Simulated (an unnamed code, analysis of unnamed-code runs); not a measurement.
## Zn_Al in AlN (P6_3mc), charge −1

How does the lattice of AlN (P6_3mc) respond to Zn_Al at charge −1, and which states lie at the filling edge? The model is a cell of 72 host atoms with 1 Al taken out and 1 Zn put in.

Program: the unnamed code. Level of theory: plane-wave PAW DFT, PBE; relaxation and single points of a defect supercell at fixed charge in a uniform background. Results are calculated unless marked as measured.

**1. The starting structure**

The cell holds 72 atoms: 35 Al, 36 N and 1 Zn. Cell: a = 9.389 Å, b = 9.389 Å, c = 10.035 Å, α = 90.0°, β = 90.0°, γ = 120.0°. It derives from AlN (space group P6_3mc). Nearest the centre at fractional (0.444, 0.556, 0.500): Zn34 at 0.00 Å, N11 at 1.90 Å, N43 at 1.90 Å, N35 at 1.90 Å, N40 at 1.91 Å, Al9 at 3.09 Å, Al13 at 3.09 Å, Al41 at 3.09 Å. The cell carries charge −1.

Coordinates:

```xyz
72
Lattice="9.3893 0.0000 0.0000 -4.6946 8.1313 0.0000 0.0000 0.0000 10.0348" Properties=species:S:1:pos:R:3 pbc="T T T"
Al    1.5649    0.9035    2.5049
Al    0.0000    1.8070    5.0136
N     1.5649    0.9035    4.4192
N     0.0000    1.8070    1.9104
Al    1.5649    0.9035    7.5223
Al    0.0000    1.8070   10.0310
N     1.5649    0.9035    9.4366
N     0.0000    1.8070    6.9279
Al    0.0000    3.6139    2.5049
Al   -1.5649    4.5174    5.0136
N     0.0000    3.6139    4.4192
N    -1.5649    4.5174    1.9104
Al    0.0000    3.6139    7.5223
Al   -1.5649    4.5174   10.0310
N     0.0000    3.6139    9.4366
N    -1.5649    4.5174    6.9279
Al   -1.5649    6.3244    2.5049
Al   -3.1298    7.2279    5.0136
N    -1.5649    6.3244    4.4192
N    -3.1298    7.2279    1.9104
Al   -1.5649    6.3244    7.5223
Al   -3.1298    7.2279   10.0310
N    -1.5649    6.3244    9.4366
N    -3.1298    7.2279    6.9279
Al    4.6946    0.9035    2.5049
Al    3.1298    1.8070    5.0136
N     4.6946    0.9035    4.4192
N     3.1298    1.8070    1.9104
Al    4.6946    0.9035    7.5223
Al    3.1298    1.8070   10.0310
N     4.6946    0.9035    9.4366
N     3.1298    1.8070    6.9279
Al    3.1298    3.6139    2.5049
Zn    1.5649    4.5174    5.0136
N     3.1298    3.6139    4.4192
N     1.5649    4.5174    1.9104
Al    3.1298    3.6139    7.5223
Al    1.5649    4.5174   10.0310
N     3.1298    3.6139    9.4366
N     1.5649    4.5174    6.9279
Al    1.5649    6.3244    2.5049
Al    0.0000    7.2279    5.0136
N     1.5649    6.3244    4.4192
N     0.0000    7.2279    1.9104
Al    1.5649    6.3244    7.5223
Al    0.0000    7.2279   10.0310
N     1.5649    6.3244    9.4366
N     0.0000    7.2279    6.9279
Al    7.8244    0.9035    2.5049
Al    6.2595    1.8070    5.0136
N     7.8244    0.9035    4.4192
N     6.2595    1.8070    1.9104
Al    7.8244    0.9035    7.5223
Al    6.2595    1.8070   10.0310
N     7.8244    0.9035    9.4366
N     6.2595    1.8070    6.9279
Al    6.2595    3.6139    2.5049
Al    4.6946    4.5174    5.0136
N     6.2595    3.6139    4.4192
N     4.6946    4.5174    1.9104
Al    6.2595    3.6139    7.5223
Al    4.6946    4.5174   10.0310
N     6.2595    3.6139    9.4366
N     4.6946    4.5174    6.9279
Al    4.6946    6.3244    2.5049
Al    3.1298    7.2279    5.0136
N     4.6946    6.3244    4.4192
N     3.1298    7.2279    1.9104
Al    4.6946    6.3244    7.5223
Al    3.1298    7.2279   10.0310
N     4.6946    6.3244    9.4366
N     3.1298    7.2279    6.9279
```

The host's dielectric constants go in as inputs: (4.49, 4.49, 4.72) for the electrons alone, (8.15, 8.15, 9.65) with the ions, computed on the host (DFPT, PBEsol, on the r2SCAN cell), and a cell off the functional's own equilibrium shifts the ionic part.

The cell's shortest repeat is 9.4 Å.

**2. Geometry, PBE**

Random displacements of about 0.05 Å break the site symmetry at the start, so that the relaxation can reach a distorted minimum if there is one. Forces are taken at the zone centre alone. The cell holds 1 electron more than the neutral one, with a uniform background that keeps it neutral on the whole.

qm1.relax_smeared/input.yaml reads:

```yaml
crystal:
  lattice:
    - [3.12975696, 3.0e-08, 0.0]
    - [-1.5648785, 2.71044902, 0.0]
    - [0.0, 0.0, 5.0174033]
  atoms:
    - { symbol: Al, position: [0.66666667, 0.33333333, 0.49923537] }
    - { symbol: Al, position: [0.33333333, 0.66666667, 0.99923537] }
    - { symbol: "N", position: [0.66666667, 0.33333333, 0.88076463] }
    - { symbol: "N", position: [0.33333333, 0.66666667, 0.38076463] }
  supercell: [3, 3, 2]
  defects: [{ substitution: { at: 33, symbol: Zn } }]
total_charge: -1
basis:
  ecutwfc: 420
  xc_grid: 2
hamiltonian:
  xc: pbe
  pseudopotentials: { kind: paw, paw: { folder: soft_1 } }
kpoints:
  mp_grid: { grid: [1, 1, 1] }
scf:
  occupations: { method: fermi_dirac, width: 0.01 }
  max_iter: 80
output:
  forces: true
  charged_corrections: { epsilon: [4.49, 4.49, 4.72], static_epsilon: [8.15, 8.15, 9.65] }
relax:
  f_tol: 0.01
  max_steps: 80
  random_displacement: { amplitude: 0.05, seed: 8897 }
checkpoint:
  write: "../qm1.relax_smeared.run"
  compress: false
  write_wavefunctions: true
  write_every: 100000
```

On the command line:

```bash
$ dft run input.yaml --threads 4 --pin off --max-ram 7536MiB --backend cpu --events-out ev --progress --plain --runs-dir out
```

Numbers of over 12 decimals in the logs are rounded to 6 here.

What it wrote:

```text
[... repeated set-up lines and file paths are left out, and long positions are rounded to six places ...]
Engine: dft, aarch64-unknown-linux-gnu
Pseudopotentials: kind: paw
Pseudopotential: Al, paw, valence charge 3, recommended cutoff 420 eV (normal), soft_1/Al.paw
Pseudopotential: N, paw, valence charge 5, recommended cutoff 420 eV (normal), soft_1/N.paw
Pseudopotential: Zn, paw, valence charge 12, recommended cutoff 420 eV (normal), soft_1/Zn.paw
Functional definition: PBE
  parameter kappa = 0.804
  parameter beta = 0.066725
  exchange = pbe_x(kappa = kappa, mu = beta*pi^2/3)
  correlation = pbe_c(beta = beta)
Crystal: 72 atoms, lattice volume = 766.132 Å³
Basis set: ecut = 420 eV, 14913 PW (Γ), exchange–correlation on 128×128×144 points (8 copies of the dense FFT grid, shifted against one another)
Bands: 221, of which v1, the nominal top of the filled ones, is band 149 counted from 1 (148 counted from 0)
Symmetry: 1 space group operations
k-points: 1
Non-local potential: Al, projectors of the file, l = 0: 2, l = 1: 2, l = 2: 1
Non-local potential: N, projectors of the file, l = 0: 2, l = 1: 2, l = 2: 1
Non-local potential: Zn, projectors of the file, l = 0: 2, l = 1: 2, l = 2: 3, l = 3: 1
PAW form: soft (Blöchl's): semilocal exchange-correlation on the pseudo side does not see the compensation charge
PAW one-centre angular grid: Al, 110 points (default); XC on 64 Gauss nodes
PAW one-centre angular grid: N, 110 points (default); XC on 64 Gauss nodes
PAW one-centre angular grid: Zn, 590 points (default); XC on 64 Gauss nodes
Initial density: superposition of atomic densities (chi_scale 0.1, normalization cell, long waves kept (reshape's long-wave potential 0.27 eV rms))
Initial wavefunctions: pseudopotential atomic-orbital guess
Functional: x = pbe(κ = 0.804, μ = 0.219515), c = pbe(β = 0.066725)
SCF iter   1: F=—  HF=-36086.918234 eV  |F-HF|=—  |Δ(HF+E_count)|=         —  Δρ=1.34e-1  dr2=1.71e2  ethr=3.10e-3  ⟨swp⟩=6.0  Hψ=971  notcnv=0  defer=20
preconditioner: auto → Resta (q_TF=auto, 2.331 Å⁻¹)  ε∞=3.7  [insulator: Δε(μ)=4.922 eV  Ē_g=14.027 eV  σ=0.010 eV  W_gap=1.00  n_scr=162 (ndim 8)  ℏωp=23.2 eV  f_vac=0.000  D(μ)=0.00/eV (n_scr^D=0)  ε∞_Penn≈3.7]
SCF iter   2: F=—  HF=-36038.585435 eV  |F-HF|=—  |Δ(HF+E_count)|=    4.83e1  Δρ=4.57e-2  dr2=9.80e0  ethr=3.10e-3  ⟨swp⟩=3.0  Hψ=469  notcnv=0  defer=67
SCF iter   3: F=—  HF=-36036.958594 eV  |F-HF|=—  |Δ(HF+E_count)|=    1.63e0  Δρ=2.40e-2  dr2=2.87e0  ethr=3.10e-3  ⟨swp⟩=2.0  Hψ=257  notcnv=0  defer=67
SCF iter   4: F=—  HF=-36037.013183 eV  |F-HF|=—  |Δ(HF+E_count)|=   5.46e-2  Δρ=1.30e-2  dr2=6.96e-1  ethr=9.62e-4  ⟨swp⟩=3.0  Hψ=237  notcnv=0  defer=67
SCF iter   5: F=—  HF=-36036.748906 eV  |F-HF|=—  |Δ(HF+E_count)|=   2.64e-1  Δρ=1.86e-3  dr2=1.90e-2  ethr=2.33e-4  ⟨swp⟩=2.0  Hψ=370  notcnv=0  defer=67
SCF iter   6: F=—  HF=-36036.764778 eV  |F-HF|=—  |Δ(HF+E_count)|=   1.59e-2  Δρ=5.73e-4  dr2=2.34e-3  ethr=6.39e-6  ⟨swp⟩=4.0  Hψ=311  notcnv=0  defer=67
SCF iter   7: F=—  HF=-36036.765621 eV  |F-HF|=—  |Δ(HF+E_count)|=   8.43e-4  Δρ=3.09e-4  dr2=6.72e-4  ethr=7.85e-7  ⟨swp⟩=2.0  Hψ=343  notcnv=0  defer=67
SCF iter   8: F=—  HF=-36036.765623 eV  |F-HF|=—  |Δ(HF+E_count)|=   2.06e-6  Δρ=9.33e-5  dr2=5.43e-5  ethr=2.26e-7  ⟨swp⟩=2.0  Hψ=270  notcnv=0  defer=67
SCF iter   9: F=—  HF=-36036.765640 eV  |F-HF|=—  |Δ(HF+E_count)|=   1.70e-5  Δρ=3.52e-5  dr2=9.30e-6  ethr=1.82e-8  ⟨swp⟩=2.0  Hψ=293  notcnv=0  defer=67
SCF iter  10: F=-36036.765637 eV  HF=-36036.765638 eV  |F-HF|=8.82e-7  |Δ(HF+E_count)|=   1.54e-6  Δρ=1.40e-5  dr2=1.38e-6  ethr=8.39e-10  ⟨swp⟩=5.0  Hψ=638  notcnv=0
SCF 1 converged in 10 iterations: F = -36036.765637 eV  dr2 = 1.38e-6
  greatest PAW one-centre occupation: 0.985 electrons in one spin orbital (limit 2), on the Zn atom at site 33 (counted from 0), in its partial waves of l = 2
relax step   1: F+E_penalty+E_count = -36036.76563725 eV  Δ(F+E_penalty+E_count) = +0.000e0 eV  max|allowed force component| = 3.514e0 eV/Å  Δτ_max = 0.0000 Å  (10 SCF iters, dr2 threshold 2.50e-6 eV, accepted)
[... the SCF cycles and remarks between the steps are left out from here to the last step ...]
relax step   2: F+E_penalty+E_count = -36038.84097679 eV  Δ(F+E_penalty+E_count) = -2.075e0 eV  max|allowed force component| = 1.745e0 eV/Å  Δτ_max = 0.0807 Å  (7 SCF iters, dr2 threshold 1.00e-4 eV, accepted)
relax step   3: F+E_penalty+E_count = -36039.73834511 eV  Δ(F+E_penalty+E_count) = -8.974e-1 eV  max|allowed force component| = 1.392e-1 eV/Å  Δτ_max = 0.1188 Å  (7 SCF iters, dr2 threshold 1.00e-4 eV, accepted)
relax step   4: F+E_penalty+E_count = -36039.74644531 eV  Δ(F+E_penalty+E_count) = -8.100e-3 eV  max|allowed force component| = 3.942e-2 eV/Å  Δτ_max = 0.0107 Å  (6 SCF iters, dr2 threshold 1.21e-6 eV, accepted)
SCF iter   1: F=—  HF=-36039.747001 eV  |F-HF|=—  |Δ(HF+E_count)|=         —  Δρ=1.14e-4  dr2=1.29e-4  ethr=4.86e-7  ⟨swp⟩=4.0  Hψ=516  notcnv=0  defer=65
SCF iter   2: F=—  HF=-36039.746978 eV  |F-HF|=—  |Δ(HF+E_count)|=   2.36e-5  Δρ=5.27e-5  dr2=3.15e-5  ethr=4.33e-8  ⟨swp⟩=3.0  Hψ=371  notcnv=0  defer=65
SCF iter   3: F=—  HF=-36039.746771 eV  |F-HF|=—  |Δ(HF+E_count)|=   2.06e-4  Δρ=2.56e-5  dr2=4.37e-6  ethr=1.06e-8  ⟨swp⟩=2.0  Hψ=272  notcnv=0  defer=65
SCF iter   4: F=—  HF=-36039.746770 eV  |F-HF|=—  |Δ(HF+E_count)|=   8.55e-7  Δρ=8.77e-6  dr2=5.01e-7  ethr=1.47e-9  ⟨swp⟩=2.0  Hψ=287  notcnv=0  defer=65
SCF iter   5: F=—  HF=-36039.746770 eV  |F-HF|=—  |Δ(HF+E_count)|=   1.88e-8  Δρ=6.61e-6  dr2=1.92e-7  ethr=3.36e-11  ⟨swp⟩=4.0  Hψ=636  notcnv=0
SCF iter   6: F=-36039.746770 eV  HF=-36039.746770 eV  |F-HF|=8.59e-10  |Δ(HF+E_count)|=   8.61e-8  Δρ=9.45e-7  dr2=5.03e-9  ethr=3.36e-11  ⟨swp⟩=4.0  Hψ=633  notcnv=0
SCF 5 converged in 6 iterations: F = -36039.746770 eV  dr2 = 5.03e-9
relax step   5: F+E_penalty+E_count = -36039.74677011 eV  Δ(F+E_penalty+E_count) = -3.248e-4 eV  max|allowed force component| = 1.474e-3 eV/Å  Δτ_max = 0.0017 Å  (6 SCF iters, accepted)
NSCF: frozen V_eff on 1 k-points
the band table was solved once a step of the walk had ended and its energy, with any forces and stress, was formed, with the checks that follow a solve (1143 applications of the Hamiltonian). They found nothing against the state; [...]
SCF converged after 6 iterations
Free energy (F): -36039.746770 eV
Harris-Foulkes:  -36039.746770 eV  (|F-HF|=8.59e-10)
Internal energy: -36039.746770 eV  (E = F + TS)
E sigma→0 (E₀):  -36039.746770 eV
Fermi energy:    9.229998 eV
--- Per-component energies (eV) ---
  E_band       = 564.735632
  E_kinetic    = 5768.137753
  E_local      = -10123.317476  (includes V_loc(G=0)·N_el)
  E_nonlocal   = 2410.085541
  E_hartree    = 3835.515814
  E_xc         = -3609.278838
  E_vxc        = -3877.074096  (∫ρ·V_xc dr)
  E_paw        = -22951.168835  (= ΣΔE_a)
  E_vpaw       = -1284.158787  (= ΣTr[D̂ρ^β])
  E_aug_tail   = 0.031001  (compensation charges beyond the density's cutoff)
  E_ewald      = -11369.751729
  E_smearing   = -0.000000  (= −TS)
  E_closure    = 0.000000  (closes the sum)
  E_deformation_potential = -16.835477  (in the stress; not in F)
  Σ components = -36039.746770   (vs F -36039.746770, Δ=0.00e0)
--- Forces (eV/Å), atoms counted from 1 ---
  atom   1  Al    -0.00012072     0.00011291    -0.00139720
  atom   2  Al     0.00035667     0.00076093     0.00090978
  [... 6 atoms left out ...]
  atom   9  Al    -0.00024467    -0.00012175    -0.00068430
  [... 1 atom left out ...]
  atom  11  N     -0.00046657    -0.00057421    -0.00030187
  [... 1 atom left out ...]
  atom  13  Al     0.00045406     0.00012075     0.00025725
  [... 19 atoms left out ...]
  atom  33  Al     0.00010473     0.00004187    -0.00058274
  atom  34  Zn    -0.00024630    -0.00002557     0.00116605
  atom  35  N      0.00053600    -0.00024760    -0.00003860
  [... 4 atoms left out ...]
  atom  40  N      0.00026470     0.00012132     0.00065474
  atom  41  Al    -0.00000503     0.00007986    -0.00064652
  [... 1 atom left out ...]
  atom  43  N     -0.00003182     0.00065497     0.00000617
  [... 1 atom left out ...]
  atom  45  Al     0.00003851    -0.00052745     0.00029810
  [... 27 atoms left out ...]
  max |Σ_I F_I| component: 1.25e-4 eV/Å
--- Charged-cell corrections in eV (Makov–Payne, q = -1.000 e, ε = [8.150, 8.150, 9.650]) ---
  F (periodic)     = -36039.746770  (uncorrected; the corrections below are reported, never added to it)
  E_corr1          = +0.260789  (monopole, q²α_M/2ε̄L, of the cell on which ε is isotropic)
  F Makov-Payne    = -36039.485981  (F + E_corr1; no measured alignment; for a localised charge, not one spread in a band: unchecked)
  no potential alignment in this run, which stands beside a crystal: run the host's input off dft write-host-input, and read the two finished runs by dft place-levels (neither reads a slab, a wire or a sheet, whose cell leaves a vacuum)
--- Band table (eV) ---
  k-point 0: bands = ["-8.0495", "-7.1970", "-7.1609", "-6.8969", [... 213 left out ...] "17.2977", "17.3057", "17.5348", "18.0086"]
--- Relaxed structure (5 steps of the walk, 5 accepted, 0 SCFs on fresh bases) ---
  F+E_penalty+E_count = -36039.74677011 eV   max|allowed force component| = 1.474e-3 eV/Å
  atoms:
    - { symbol: Al, position: [0.221755, 0.111318, 0.249743] }
    - { symbol: Al, position: [0.110754, 0.223645, 0.498795] }
    [... 6 atoms left out ...]
    - { symbol: Al, position: [0.221491, 0.444400, 0.249857] }
    [... 1 atom left out ...]
    - { symbol: N, position: [0.208163, 0.437737, 0.436195] }
    [... 1 atom left out ...]
    - { symbol: Al, position: [0.222074, 0.444691, 0.750832] }
    [... 19 atoms left out ...]
    - { symbol: Al, position: [0.555100, 0.444398, 0.249856] }
    - { symbol: Zn, position: [0.443902, 0.555602, 0.502445] }
    - { symbol: N, position: [0.561767, 0.437732, 0.436194] }
    [... 4 atoms left out ...]
    - { symbol: N, position: [0.443896, 0.555601, 0.707344] }
    - { symbol: Al, position: [0.555099, 0.778009, 0.249857] }
    [... 1 atom left out ...]
    - { symbol: N, position: [0.561764, 0.791338, 0.436193] }
    [... 1 atom left out ...]
    - { symbol: Al, position: [0.554806, 0.777425, 0.750831] }
    [... 27 atoms left out ...]
```

Run time: 23 s. Hardware: 4 threads of Arm Neoverse V2, shared host; peak memory 0.88 GiB; 68 s of CPU time.

Relaxation path:

| step | energy less that of the first step (eV) | largest force component (eV/Å) |
| --- | --- | --- |
| 1 | 0.0000 | 3.5137 |
| 2 | -2.0753 | 1.7453 |
| 3 | -2.9727 | 0.1392 |
| 4 | -2.9808 | 0.0394 |
| 5 | -2.9811 | 0.0015 |

The atoms that moved most (Å, from the sites as typed, ahead of the random displacement, the mean shift of all atoms taken out):

| atom | dx | dy | dz | length |
| --- | --- | --- | --- | --- |
| N40 | 0.000 | 0.000 | 0.169 | 0.169 |
| N35 | 0.095 | -0.055 | -0.044 | 0.118 |
| N43 | 0.000 | 0.110 | -0.044 | 0.118 |
| N11 | -0.095 | -0.055 | -0.044 | 0.118 |
| N39 | 0.016 | -0.009 | 0.021 | 0.028 |
| N47 | 0.000 | 0.018 | 0.021 | 0.028 |
| N15 | -0.016 | -0.009 | 0.021 | 0.028 |
| Zn34 | 0.000 | 0.000 | 0.027 | 0.027 |

The largest force component ends at 0.0015 eV/Å, within the tolerance of 0.01 eV/Å. The energy fell by 2.98 eV, counted from the randomly displaced start.

Neighbours of Zn34 at the end:

| atom | distance (Å) |
| --- | --- |
| N35 | 2.029 |
| N43 | 2.029 |
| N11 | 2.029 |
| N40 | 2.056 |
| Al37 | 3.077 |
| Al45 | 3.077 |
| Al13 | 3.077 |
| Al33 | 3.114 |
| Al41 | 3.114 |
| Al9 | 3.114 |
| Al66 | 3.123 |
| Al58 | 3.123 |
| Al26 | 3.123 |
| Al2 | 3.123 |
| Al42 | 3.123 |
| Al10 | 3.123 |

(Part 1 of 3 ends here.)

[Logs are printed without paths, hosts, clocks, repeated set-up lines and the standing remarks that a program may print on its own settings, such as how far it seeks lower states.]

[Hosts, paths, dates, database ids (printed as entryN), source tags and the programs' standing remarks are cut or masked in the printed files.]

[A defect's name tells the site on which it was built; relaxed atoms can leave that site.]

[For some hosts the program warned that the k-mesh of the response run may be too coarse for force constants and the static dielectric constant; such warnings are not shown here.]
